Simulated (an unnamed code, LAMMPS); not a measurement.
# Settings and their price: liquid methanol at 298 K (180 atoms)

Density of this cell: 0.791 g/cm³. The cell holds 180 atoms: 30 C, 30 O and 120 H. Cell: a = 12.637 Å, b = 12.637 Å, c = 12.637 Å, α = 90.0°, β = 90.0°, γ = 90.0°. 30 methanol placed at random, at 0.791 g/cm³; overlaps pushed apart, then 10 ps at 398 K with MMFF94 bonds, angles, torsions, charges and radii (Halgren, J. Comput. Chem. 17, 490 (1996)) in harmonic and 12-6 forms. Snapshot after 20 ps at 298 K and fixed volume. The starting density is a measured one.

Geometry: as built.

Reference run: Kohn-Sham DFT, PBE+D4, PAW (set soft_2), plane waves (unnamed code), cutoff 420 eV, Γ point, fixed occupations.

```
r.m.s. force component                           : 0.824 eV/Å
pressure                                         : 2.098 GPa
gap (highest filled to lowest empty level) : 3.958 eV
SCF cycles                                       : 10
time                                             : 44 s on 4 threads of Arm Neoverse V2, shared host
```

Q: Estimate how much each variant changes the results, and its time and memory.
- accuracy high
- rPW86 exchange with PBE correlation+rVV10
- cutoff 300 eV
- spin polarised
- functional HSE06+D4
- basis.precision = "f64", scf.eigensolver.kind = "davidson", scf.mixing.preconditioner = "resta" and scf.n_extra_bands = 8

Each row is set against the plane-wave reference (Kohn-Sham DFT, PBE+D4, PAW (set soft_2), plane waves; r.m.s. force component 0.824 eV/Å). Energies are set beside the reference only for runs with its functional, potentials and electron count. The program adds a Pulay correction for the finite basis to its stress, so pressure follows the cutoff otherwise than in a code without one. Times are for 4 threads of Arm Neoverse V2, shared host. The reference's time includes grids, which some other runs skip.

| run | Δ force, r.m.s. (meV/Å) | share of r.m.s. force (%) | Δ energy (meV/atom) | Δ pressure (GPa) | Δ gap (eV) | cycles | time | host memory (GiB) |
| --- | --- | --- | --- | --- | --- | --- | --- | --- |
| reference | - | - | - | - | - | 10 | 44 s | 2.5 |
| accuracy high | 0.01 | 0.0012 | 0 | 0 | 0 | 11 | 46 s | 2.6 |
| rPW86 exchange with PBE correlation+rVV10 | 110 | 13.4 | - | 0.185 | -0.216 | 10 | 53 s | 2.9 |
| cutoff 300 eV | 83.1 | 10.1 | 120 | 0.429 | -0.0201 | 10 | 26 s | 1.6 |
| spin polarised § | 0.014 | 0.0017 | 0 | 0 | 0 | 12 | 43 s | 2.9 |
| functional HSE06+D4 | 254 | 30.8 | - | -1.83 | 1.68 | 17 | 9.7 min | 5.9 |
| basis.precision = "f64", scf.eigensolver.kind = "davidson", scf.mixing.preconditioner = "resta" and scf.n_extra_bands = 8 | 0.011 | 0.0014 | 0 | 0 | 0 | 11 | 48 s | 1.8 |

§ No starting moments were typed, so this run doesn't test for magnetism.

Among the changes of functional, dispersion, potentials or spin set against this reference that can be judged, functional HSE06+D4 moves the forces most, by 254 meV/Å r.m.s. (31 %). Left aside, for changing more than the model or being in doubt: spin polarised (0.014 meV/Å). Among numerical settings the force difference runs from 0.01 meV/Å (accuracy high) to 83 meV/Å (cutoff 300 eV). The gap changes by +1.68 eV with HSE06 (besides, the parameters of the dispersion term change with the functional). 

[Logs are printed without paths, hosts, clocks, repeated set-up lines and the standing remarks that a program may print on its own settings, such as how far it seeks lower states.]

[Hosts, paths, dates, database ids (printed as entryN), source tags and the programs' standing remarks are cut or masked in the printed files.]

[The MMFF94 radii named for the starting cell were scaled by 0.96; in molecules described by MMFF94, hydrogen bound to N, O or S took a small fixed 12-6 site in their place.]
